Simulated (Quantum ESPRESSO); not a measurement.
Entries from a set of simulations; values are calculated unless marked as measured.

```
SrNi2As2 (I4/mmm): zone-centre phonons
1.0
    -2.03704    2.03704    5.01873
     2.03704   -2.03704    5.01873
     2.03704    2.03704   -5.01873
Sr Ni As
1 2 2
Direct
  0.00000 0.00000 0.00000
  0.75000 0.25000 0.50000
  0.25000 0.75000 0.50000
  0.63708 0.63708 0.00000
  0.36292 0.36292 0.00000
# method: DFT LDA, scalar-relativistic, plane waves, GBRV ultrasoft pseudopotentials
# program: Quantum ESPRESSO 7.5
# settings of one run: cutoff 45 Ry, 6×6×6 k-mesh, Marzari-Vanderbilt occupations, smearing width 0.02 Ry, response threshold 1.00e-18, q point (0, 0, 0)
# notes: This run has no spin polarisation, although Ni can carry a moment. These are harmonic frequencies at zero temperature: anharmonic shifts and linewidths and thermal expansion are left out. In a metal the frequencies hang on the k mesh and the smearing, most of all near Kohn anomalies. The runs are without spin polarisation, although the cell has an odd electron count or an open d or f shell, so a magnetic state was not tested. The structure comes from a database and need not be the phase that is stable at ambient conditions.
# space group after relaxation: I4/mmm
# volume per atom: 16.7 Å³
# highest optical zone-centre mode (no LO-TO term): 242.0 cm⁻¹
# lowest optical zone-centre mode: -41.2 cm⁻¹
# imaginary optical modes at the zone centre (no q mesh in this session): yes
```

Measured cost of this study's runs, whether or not they are used above (LDA, SrNi2As2, 5 atoms, k-mesh 6×6×6), on shared hosts:

| program | run | cutoff | hardware | runs | wall time |
| --- | --- | --- | --- | --- | --- |
| Quantum ESPRESSO's pw.x | SCF | 45 Ry | 4 MPI ranks of Arm Neoverse V1 | 2 | 63 to 79 s each |
| Quantum ESPRESSO's pw.x | cell relaxation | 54 Ry | 4 MPI ranks of Arm Neoverse V1 | 1 | 15 min |
| Quantum ESPRESSO's ph.x | phonons by linear response | 45 Ry | 4 MPI ranks of Arm Neoverse V1 | 1 | 38 min |
| Quantum ESPRESSO's dynmat.x | zone-centre modes, IR and Raman | 45 Ry | 1 thread of Arm Neoverse V1 | 2 | 0.45 to 0.47 s each |
| Quantum ESPRESSO's dynmat.x | zone-centre modes, IR and Raman (altered settings) | 45 Ry | 1 thread of Arm Neoverse V1 | 1 | 0.46 s |

Each time is that of one step. Some steps read the files of earlier runs, which need not all be listed here.

[Host names and launcher messages were left out of these logs when they were recorded.]

[Logs are printed without paths, hosts, clocks, repeated set-up lines and the standing remarks that a program may print on its own settings, such as how far it seeks lower states.]

[Hosts, paths, dates, database ids (printed as entryN), source tags and the programs' standing remarks are cut or masked in the printed files.]
